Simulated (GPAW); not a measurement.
## CuI (P4/nmm): the I K absorption edge

What does one-electron theory with a core hole give for the I K edge of CuI (P4/nmm)?

Method: X-ray absorption from dipole matrix elements to empty bands, plane-wave PAW LDA, in GPAW 26.7.0.

Most raw output is cut from this account.

## 1. Starting point

Symmetry: P4/nmm, No. 129, tetragonal system. The conventional cell has a = 4.090 Å, b = 4.090 Å, c = 6.551 Å, α = 90.00°, β = 90.00°, γ = 90.00°. Nearest to I lie 4 Cu at 2.65 Å. Nearest to Cu lie 4 I at 2.65 Å and 4 Cu at 2.89 Å. Farther neighbours and most contacts between anions are not listed.

As a file:

```
I Cu
1.0
     4.09020    0.00000    0.00000
     0.00000    4.09020    0.00000
     0.00000    0.00000    6.55146
I Cu
2 2
Direct
  0.00000 0.50000 0.74303
  0.50000 0.00000 0.25697
  0.00000 0.00000 0.00000
  0.50000 0.50000 0.00000
```

## 2. Ground state of the crystal

A plain self-consistent run shows whether there is a gap, which decides the set-up of the core-hole run.

scf.py reads:

```python
import numpy as np
from ase import Atoms
from ase.parallel import parprint, paropen
from gpaw import GPAW, PW, FermiDirac, Mixer, MixerDif, setup_paths
from gpaw.test import gen
setup_paths.insert(0, '.')
gen('I', name='nch1s', xcname='LDA', corehole=(1, 0, 0), write_xml=True)
from gpaw.mpi import world
world.barrier()

atoms = Atoms('I2Cu2',
    cell=[[4.09019619, 0, 0],
     [0, 4.09019619, 0],
     [0, 0, 6.55145804]],
    scaled_positions=[[0, 0.5, 0.74303436],
     [0.5, 0, 0.25696564],
     [0, 0, 0],
     [0.5, 0.5, 0]],
    pbc=True)
atoms.calc = calc = GPAW(legacy_gpaw=True, mode=PW(430, force_complex_dtype=True), xc='LDA', setups={0: 'nch1s'},
    kpts={'size': (6, 6, 4), 'gamma': True}, occupations=FermiDirac(0.05),
    charge=0, mixer=Mixer(0.1, 5, 50), maxiter=150,
    convergence={'density': 0.0001, 'eigenstates': 1e-6}, txt='scf.txt')
energy = atoms.get_potential_energy() + calc.get_reference_energy()
ef = calc.get_fermi_level()
out = dict(energy=energy, fermi=ef, forces=atoms.get_forces().tolist())
parprint(f'all-electron energy {energy:.4f} eV, Fermi level {ef:.4f} eV')
ev = np.array([[calc.get_eigenvalues(k, s) for k in range(len(calc.get_ibz_k_points()))] for s in range(calc.get_number_of_spins())])
out['homo'], out['lumo'], out['counts'] = ev[ev < ef].max(), ev[ev > ef].min(), sorted(set((ev < ef).sum((0, 2)).tolist()))
out['filled'] = (ev[:, 0] < ef).sum(1).tolist()
import json
with paropen('out.json', 'w') as f:
    json.dump(out, f)
```

Started as:

```
> OMP_NUM_THREADS=1 mpirun -n 4 gpaw python scf.py
```

Elapsed: 13 s, on 4 MPI ranks of AMD EPYC 7R43, shared host; peak memory 0.19 GiB; 51 s of CPU time.

The mesh shows a gap of 1.41 eV, so the hole is first treated in a charged cell, without the excited electron.

## 3. Spectrum without a core hole, I atom 1

Without a hole the spectrum is the empty density of states of the right symmetry on the absorber, weighted by matrix elements. It needs only the small cell and serves as the baseline. The data set with a hole of occupation 0 only carries the core orbital.

The absorber has 4 Cu at 2.65 Å (4-fold, site symmetry 4mm).

xas.py reads:

```python
import numpy as np
from ase import Atoms
from ase.parallel import parprint, paropen
from gpaw import GPAW, PW, FermiDirac, Mixer, MixerDif, setup_paths
from gpaw.test import gen
setup_paths.insert(0, '.')
gen('I', name='nch1s', xcname='LDA', corehole=(1, 0, 0), write_xml=True)
from gpaw.mpi import world
world.barrier()

atoms = Atoms('I2Cu2',
    cell=[[4.09019619, 0, 0],
     [0, 4.09019619, 0],
     [0, 0, 6.55145804]],
    scaled_positions=[[0, 0.5, 0.74303436],
     [0.5, 0, 0.25696564],
     [0, 0, 0],
     [0.5, 0.5, 0]],
    pbc=True)
atoms.calc = calc = GPAW(legacy_gpaw=True, mode=PW(430, force_complex_dtype=True), xc='LDA', setups={0: 'nch1s'},
    kpts={'size': (6, 6, 4), 'gamma': True}, occupations=FermiDirac(0.02),
    charge=0, mixer=Mixer(0.1, 5, 50), maxiter=150,
    convergence={'density': 0.0001, 'eigenstates': 1e-6}, txt='scf.txt')
energy = atoms.get_potential_energy() + calc.get_reference_energy()
ef = calc.get_fermi_level()
out = dict(energy=energy, fermi=ef, forces=atoms.get_forces().tolist())
parprint(f'all-electron energy {energy:.4f} eV, Fermi level {ef:.4f} eV')
ev = np.array([[calc.get_eigenvalues(k, s) for k in range(len(calc.get_ibz_k_points()))] for s in range(calc.get_number_of_spins())])
out['homo'], out['lumo'], out['counts'] = ev[ev < ef].max(), ev[ev > ef].min(), sorted(set((ev < ef).sum((0, 2)).tolist()))
out['filled'] = (ev[:, 0] < ef).sum(1).tolist()

from ase.units import Ha
from gpaw.xas import dipole_matrix_elements
nb = int(calc.get_number_of_electrons() / 2) + 68
top, nb = nb, nb + 8 + nb // 12
nscf = calc.fixed_density(kpts={'size': (5, 5, 3), 'gamma': True}, nbands=nb,
    convergence={'bands': top, 'eigenstates': 5e-3}, maxiter=60, txt='nscf.txt')
cell = atoms.cell.array
ops = [cell.T @ U.T @ np.linalg.inv(cell.T) for U in nscf.wfs.kd.symmetry.op_scc]
filled = [18]  # bands filled in the ground state, by spin
E = np.arange(-25, 34, 0.1)
fwhm = np.interp(E, [4, 25], [10.6, 10.6])
Y, X, zero, highest = 0, 0, 1e9, 1e9
for spin in range(nscf.get_number_of_spins()):
    wfs = nscf.wfs
    mine = wfs.bd.get_slice()  # this rank's bands
    A = dipole_matrix_elements(wfs.setups[0])
    eps = np.zeros((wfs.kd.nibzkpts, nb))
    d = np.zeros((3, A.shape[1], wfs.kd.nibzkpts, nb), complex)
    for kpt in wfs.kpt_u:
        if kpt.s == spin and 0 in kpt.P_ani:
            eps[kpt.k, mine] = kpt.eps_n * Ha
            d[:, :, kpt.k, mine] = (kpt.weight * wfs.nspins / 2) ** 0.5 * np.inner(A, kpt.P_ani[0])
    world.sum(eps)
    world.sum(d)
    T = np.einsum('amkn,bmkn->abkn', d, d.conj()).real
    T = sum(np.einsum('ai,ijkn,bj->abkn', R, T, R) for R in ops) / len(ops)
    empty = np.ones_like(eps, bool) & (np.arange(nb) >= filled[spin])
    zero, highest = min(zero, eps[empty].min()), min(highest, eps[:, top - 1].min())
    lines = [(eps, T, empty)] if spin == 0 else lines + [(eps, T, empty)]
for eps, T, empty in lines:
    f = np.einsum('aakn->akn', T).reshape(3, -1)
    x = eps.ravel() - zero
    w = np.interp(x, E, fwhm) / 2.35482
    g = np.exp(-0.5 * ((E[:, None] - x) / w) ** 2) / (w * (2 * np.pi) ** 0.5)
    Y = Y + (f * empty.ravel()) @ g.T
    X = X + (f * ~empty.ravel()) @ g.T
out.update(E=E.round(2).tolist(), xas=Y.tolist(), xes=X.tolist(), zero=zero, valid=highest - zero, nk=len(eps), nb=nb)
for i in range(0, len(E), 10):
    parprint(f'{E[i]:7.2f}', *(f'{v:10.3e}' for v in Y[:, i]))
import json
with paropen('out.json', 'w') as f:
    json.dump(out, f)
```

Started as:

```
> OMP_NUM_THREADS=1 mpirun -n 4 gpaw python xas.py
```

Wall time 21 s (4 MPI ranks); peak memory 0.25 GiB.

The I K spectrum, I atom 1, no core hole (energy from the lowest empty level; intensity scaled to a mean of 1 over the first 20 eV; polarised curves are means over the symmetry-equivalent atoms):

```
E (eV)  isotropic  ε ⊥ c  ε ∥ c
  -2.0       0.39   0.36   0.46
  -1.5       0.44   0.41   0.51
  -1.0       0.50   0.46   0.57
  -0.5       0.55   0.51   0.63
   0.0       0.61   0.57   0.69
   0.5       0.67   0.63   0.75
   1.0       0.72   0.68   0.80
   1.5       0.78   0.74   0.85
   2.0       0.83   0.79   0.90
   2.5       0.87   0.84   0.95
   3.0       0.92   0.88   0.99
   3.5       0.96   0.93   1.02
   4.0       0.99   0.97   1.05
   4.5       1.02   1.00   1.08
   5.0       1.05   1.03   1.10
   5.5       1.07   1.05   1.11
   6.0       1.09   1.07   1.12
   6.5       1.10   1.08   1.12
   7.0       1.10   1.09   1.13
   7.5       1.11   1.10   1.13
   8.0       1.10   1.10   1.12
   8.5       1.10   1.09   1.12
   9.0       1.10   1.09   1.11
   9.5       1.09   1.08   1.10
  10.0       1.08   1.08   1.09
  10.5       1.07   1.07   1.08
  11.0       1.06   1.06   1.07
  11.5       1.05   1.05   1.06
  12.0       1.04   1.04   1.06
  12.5       1.04   1.03   1.05
  13.0       1.03   1.02   1.04
  13.5       1.02   1.02   1.03
  14.0       1.02   1.01   1.03
  14.5       1.01   1.01   1.02
  15.0       1.01   1.00   1.02
  15.5       1.00   1.00   1.02
  16.0       1.00   1.00   1.01
  16.5       1.00   1.00   1.01
  17.0       1.00   0.99   1.01
  17.5       1.00   0.99   1.01
  18.0       1.00   1.00   1.01
  18.5       1.00   1.00   1.01
  19.0       1.00   1.00   1.01
  19.5       1.00   1.00   1.01
  20.0       1.00   1.00   1.01
  20.5       1.00   1.00   1.01
  21.0       1.00   1.00   1.01
  21.5       1.01   1.01   1.00
  22.0       1.01   1.01   1.00
  22.5       1.01   1.01   1.00
  23.0       1.01   1.01   1.00
  23.5       1.00   1.01   0.99
  24.0       1.00   1.01   0.99
  24.5       1.00   1.01   0.99
  25.0       1.00   1.01   0.99
  25.5       1.00   1.01   0.98
  26.0       1.00   1.01   0.98
  26.5       1.00   1.01   0.98
  27.0       1.00   1.01   0.98
  27.5       1.00   1.00   0.98
  28.0       0.99   1.00   0.98
  28.5       0.99   1.00   0.98
  29.0       0.99   1.00   0.98
  29.5       0.99   1.00   0.98
  30.0       0.99   1.00   0.98
  30.5       0.99   1.00   0.98
  31.0       0.99   1.00   0.98
  31.5       0.99   1.00   0.98
  32.0       0.99   1.00   0.98
```

Main maxima below 26 eV (height): 7.6 eV (1.11). A K edge sees empty p states on the absorber.

The same matrix elements for filled bands give the I K emission of I atom 1 (ground-state approximation; energy from the lowest empty level, largest value 1):

```
E (eV)  emission
-24.00      0.00
-23.25      0.00
-22.50      0.00
-21.75      0.00
-21.00      0.00
-20.25      0.01
-19.50      0.01
-18.75      0.01
-18.00      0.02
-17.25      0.03
-16.50      0.05
-15.75      0.07
-15.00      0.10
-14.25      0.13
-13.50      0.18
-12.75      0.24
-12.00      0.31
-11.25      0.39
-10.50      0.48
 -9.75      0.57
 -9.00      0.67
 -8.25      0.76
 -7.50      0.84
 -6.75      0.91
 -6.00      0.96
 -5.25      0.99
 -4.50      1.00
 -3.75      0.98
 -3.00      0.94
 -2.25      0.88
 -1.50      0.80
 -0.75      0.71
  0.00      0.62
  0.75      0.53
  1.50      0.44
  2.25      0.35
  3.00      0.28
```

Emission maxima: -4.8 eV (1.00).

## 4. Supercell without a hole, the energy reference

The photon energy needs a difference of total energies, so the cell and mesh of the coming hole run are first run without a hole.

Edit scf.py of step 2 so:

```diff
@@ -10,13 +10,17 @@
 
-atoms = Atoms('I2Cu2',
-    cell=[[4.09019619, 0, 0],
-     [0, 4.09019619, 0],
-     [0, 0, 6.55145804]],
-    scaled_positions=[[0, 0.5, 0.74303436],
-     [0.5, 0, 0.25696564],
+atoms = Atoms('I4Cu4',
+    cell=[[-4.09019619, 4.09019619, 0],
+     [-4.09019619, -4.09019619, 0],
+     [4.09019619, 0, 6.55145804]],
+    scaled_positions=[[0.62151718, 0.12151718, 0.74303436],
+     [0.12151718, 0.62151718, 0.74303436],
+     [0.87848282, 0.87848282, 0.25696564],
+     [0.37848282, 0.37848282, 0.25696564],
      [0, 0, 0],
-     [0.5, 0.5, 0]],
+     [0.5, 0.5, 0],
+     [0, 0.5, 0],
+     [0.5, 0, 0]],
     pbc=True)
 atoms.calc = calc = GPAW(legacy_gpaw=True, mode=PW(430, force_complex_dtype=True), xc='LDA', setups={0: 'nch1s'},
-    kpts={'size': (6, 6, 4), 'gamma': True}, occupations=FermiDirac(0.05),
+    kpts={'size': (4, 4, 4), 'gamma': True}, occupations=FermiDirac(0.02),
     charge=0, mixer=Mixer(0.1, 5, 50), maxiter=150,
```

Started as:

```
> OMP_NUM_THREADS=1 mpirun -n 4 gpaw python scf.py
```

Elapsed: 43 s, on 4 MPI ranks; peak memory 0.28 GiB; 2.9 min of CPU time.

Reference energy: -953365.319 eV with the cores included.

## 5. Spectrum with FCH, I atom 1

The holes are 5.8 Å apart. In GPAW the data set carries the hole's charge, so charge=0 means a charged cell and charge=-1 a neutral one. The excited electron is left out and a uniform background balances the charge. After the field has converged, empty bands are computed with the density fixed and the dipole matrix elements are summed.

Edit xas.py of step 3 so:

```diff
@@ -6,3 +6,3 @@
 setup_paths.insert(0, '.')
-gen('I', name='nch1s', xcname='LDA', corehole=(1, 0, 0), write_xml=True)
+gen('I', name='fch1s', xcname='LDA', corehole=(1, 0, 1), write_xml=True)
 from gpaw.mpi import world
@@ -10,13 +10,17 @@
 
-atoms = Atoms('I2Cu2',
-    cell=[[4.09019619, 0, 0],
-     [0, 4.09019619, 0],
-     [0, 0, 6.55145804]],
-    scaled_positions=[[0, 0.5, 0.74303436],
-     [0.5, 0, 0.25696564],
+atoms = Atoms('I4Cu4',
+    cell=[[-4.09019619, 4.09019619, 0],
+     [-4.09019619, -4.09019619, 0],
+     [4.09019619, 0, 6.55145804]],
+    scaled_positions=[[0.62151718, 0.12151718, 0.74303436],
+     [0.12151718, 0.62151718, 0.74303436],
+     [0.87848282, 0.87848282, 0.25696564],
+     [0.37848282, 0.37848282, 0.25696564],
      [0, 0, 0],
-     [0.5, 0.5, 0]],
+     [0.5, 0.5, 0],
+     [0, 0.5, 0],
+     [0.5, 0, 0]],
     pbc=True)
-atoms.calc = calc = GPAW(legacy_gpaw=True, mode=PW(430, force_complex_dtype=True), xc='LDA', setups={0: 'nch1s'},
-    kpts={'size': (6, 6, 4), 'gamma': True}, occupations=FermiDirac(0.02),
+atoms.calc = calc = GPAW(legacy_gpaw=True, mode=PW(430, force_complex_dtype=True), xc='LDA', setups={0: 'fch1s'},
+    kpts={'size': (4, 4, 4), 'gamma': True}, occupations=FermiDirac(0.02),
     charge=0, mixer=Mixer(0.1, 5, 50), maxiter=150,
@@ -33,5 +37,5 @@
 from gpaw.xas import dipole_matrix_elements
-nb = int(calc.get_number_of_electrons() / 2) + 68
+nb = int(calc.get_number_of_electrons() / 2) + 133
 top, nb = nb, nb + 8 + nb // 12
-nscf = calc.fixed_density(kpts={'size': (5, 5, 3), 'gamma': True}, nbands=nb,
+nscf = calc.fixed_density(kpts={'size': (4, 4, 4), 'gamma': True}, nbands=nb,
     convergence={'bands': top, 'eigenstates': 5e-3}, maxiter=60, txt='nscf.txt')
@@ -39,4 +43,4 @@
 ops = [cell.T @ U.T @ np.linalg.inv(cell.T) for U in nscf.wfs.kd.symmetry.op_scc]
-filled = [18]  # bands filled in the ground state, by spin
-E = np.arange(-25, 34, 0.1)
+filled = [36]  # bands filled in the ground state, by spin
+E = np.arange(-6, 34, 0.1)
 fwhm = np.interp(E, [4, 25], [10.6, 10.6])
```

Started as:

```
> OMP_NUM_THREADS=1 mpirun -n 4 gpaw python xas.py
```

Run time: 2 min. Hardware: 4 MPI ranks; peak memory 0.47 GiB; 8 min of CPU time.

The I K spectrum, I atom 1, full core hole (charged cell) (energy from the lowest empty level; intensity scaled to a mean of 1 over the first 20 eV; polarised curves are means over the symmetry-equivalent atoms):

```
E (eV)  isotropic  ε ⊥ c  ε ∥ c
  -2.0       0.39   0.36   0.46
  -1.5       0.44   0.40   0.51
  -1.0       0.49   0.45   0.56
  -0.5       0.54   0.51   0.62
   0.0       0.60   0.56   0.67
   0.5       0.65   0.61   0.72
   1.0       0.70   0.67   0.78
   1.5       0.75   0.72   0.82
   2.0       0.80   0.77   0.87
   2.5       0.85   0.81   0.91
   3.0       0.89   0.86   0.94
   3.5       0.92   0.90   0.98
   4.0       0.96   0.94   1.00
   4.5       0.99   0.97   1.03
   5.0       1.01   0.99   1.04
   5.5       1.03   1.02   1.06
   6.0       1.05   1.04   1.07
   6.5       1.06   1.05   1.08
   7.0       1.07   1.06   1.08
   7.5       1.07   1.07   1.08
   8.0       1.07   1.07   1.08
   8.5       1.07   1.07   1.08
   9.0       1.07   1.07   1.08
   9.5       1.07   1.07   1.08
  10.0       1.07   1.06   1.07
  10.5       1.06   1.06   1.07
  11.0       1.06   1.05   1.07
  11.5       1.05   1.05   1.06
  12.0       1.05   1.05   1.06
  12.5       1.05   1.04   1.06
  13.0       1.04   1.04   1.05
  13.5       1.04   1.04   1.05
  14.0       1.04   1.04   1.05
  14.5       1.04   1.04   1.05
  15.0       1.04   1.04   1.05
  15.5       1.04   1.04   1.05
  16.0       1.04   1.04   1.05
  16.5       1.05   1.04   1.06
  17.0       1.05   1.04   1.06
  17.5       1.05   1.05   1.06
  18.0       1.05   1.05   1.06
  18.5       1.06   1.05   1.06
  19.0       1.06   1.06   1.06
  19.5       1.06   1.06   1.06
  20.0       1.07   1.07   1.06
  20.5       1.07   1.07   1.07
  21.0       1.07   1.07   1.07
  21.5       1.07   1.08   1.07
  22.0       1.07   1.08   1.06
  22.5       1.08   1.08   1.06
  23.0       1.08   1.08   1.06
  23.5       1.08   1.08   1.06
  24.0       1.08   1.09   1.06
  24.5       1.08   1.09   1.06
  25.0       1.08   1.09   1.06
  25.5       1.08   1.09   1.05
  26.0       1.08   1.09   1.05
  26.5       1.07   1.09   1.05
  27.0       1.07   1.09   1.05
  27.5       1.07   1.08   1.05
  28.0       1.07   1.08   1.05
  28.5       1.07   1.08   1.05
  29.0       1.07   1.08   1.05
  29.5       1.07   1.08   1.05
  30.0       1.07   1.08   1.05
  30.5       1.07   1.08   1.05
  31.0       1.06   1.07   1.05
  31.5       1.06   1.07   1.05
  32.0       1.05   1.06   1.04
```

Main maxima below 27 eV (height): 8.2 eV (1.07) and 24.0 eV (1.08). 

## 6. Excitation energy, I atom 1

With the excited electron kept in the cell the system stays neutral, and the energy difference is an excitation energy by itself. In a small cell that electron takes up a good share of the lowest empty band, or all of one, which shifts the value from the true onset.

Changed against the first core-hole run: core hole to XCH, with the smearing that suits a partly filled band.

Edit scf.py of step 4 so:

```diff
@@ -6,3 +6,3 @@
 setup_paths.insert(0, '.')
-gen('I', name='nch1s', xcname='LDA', corehole=(1, 0, 0), write_xml=True)
+gen('I', name='fch1s', xcname='LDA', corehole=(1, 0, 1), write_xml=True)
 from gpaw.mpi import world
@@ -23,5 +23,5 @@
     pbc=True)
-atoms.calc = calc = GPAW(legacy_gpaw=True, mode=PW(430, force_complex_dtype=True), xc='LDA', setups={0: 'nch1s'},
-    kpts={'size': (4, 4, 4), 'gamma': True}, occupations=FermiDirac(0.02),
-    charge=0, mixer=Mixer(0.1, 5, 50), maxiter=150,
+atoms.calc = calc = GPAW(legacy_gpaw=True, mode=PW(430, force_complex_dtype=True), xc='LDA', setups={0: 'fch1s'},
+    kpts={'size': (4, 4, 4), 'gamma': True}, occupations=FermiDirac(0.04),
+    charge=-1, mixer=Mixer(0.1, 5, 50), maxiter=150,
     convergence={'density': 0.0001, 'eigenstates': 1e-6}, txt='scf.txt')
```

Started as:

```
> OMP_NUM_THREADS=1 mpirun -n 4 gpaw python scf.py
```

The job ended after 42 s (4 MPI ranks; peak memory 0.29 GiB; 2.8 min of CPU time).

## 7. Reference energy of the cell

The cell and mesh change for the next run, so it gets a reference energy of its own.

scf.py reads:

```python
import numpy as np
from ase import Atoms
from ase.parallel import parprint, paropen
from gpaw import GPAW, PW, FermiDirac, Mixer, MixerDif, setup_paths
from gpaw.test import gen
setup_paths.insert(0, '.')
gen('I', name='nch1s', xcname='LDA', corehole=(1, 0, 0), write_xml=True)
from gpaw.mpi import world
world.barrier()

atoms = Atoms('I2Cu2',
    cell=[[4.09019619, 0, 0],
     [0, 4.09019619, 0],
     [0, 0, 6.55145804]],
    scaled_positions=[[0, 0.5, 0.74303436],
     [0.5, 0, 0.25696564],
     [0, 0, 0],
     [0.5, 0.5, 0]],
    pbc=True)
atoms.calc = calc = GPAW(legacy_gpaw=True, mode=PW(430, force_complex_dtype=True), xc='LDA', setups={0: 'nch1s'},
    kpts={'size': (5, 5, 3), 'gamma': True}, occupations=FermiDirac(0.02),
    charge=0, mixer=Mixer(0.1, 5, 50), maxiter=150,
    convergence={'density': 0.0001, 'eigenstates': 1e-6}, txt='scf.txt')
energy = atoms.get_potential_energy() + calc.get_reference_energy()
ef = calc.get_fermi_level()
out = dict(energy=energy, fermi=ef, forces=atoms.get_forces().tolist())
parprint(f'all-electron energy {energy:.4f} eV, Fermi level {ef:.4f} eV')
ev = np.array([[calc.get_eigenvalues(k, s) for k in range(len(calc.get_ibz_k_points()))] for s in range(calc.get_number_of_spins())])
out['homo'], out['lumo'], out['counts'] = ev[ev < ef].max(), ev[ev > ef].min(), sorted(set((ev < ef).sum((0, 2)).tolist()))
out['filled'] = (ev[:, 0] < ef).sum(1).tolist()
import json
with paropen('out.json', 'w') as f:
    json.dump(out, f)
```

Elapsed: 8.5 s, on 4 MPI ranks; peak memory 0.18 GiB.

(Part 1 of 2 ends here.)

[Logs are printed without paths, hosts, clocks, repeated set-up lines and the standing remarks that a program may print on its own settings, such as how far it seeks lower states.]

[Hosts, paths, dates, database ids (printed as entryN), source tags and the programs' standing remarks are cut or masked in the printed files.]

[Lists of maxima count a maximum above −3 eV only where it reaches 4 % of the highest in the window and stands out from its surroundings by 2 % of it (1.5 % where it reaches 55 %); shoulders and weaker maxima are passed over, and of the rest the first, up to two pre-edge ones and the few strongest are named.]
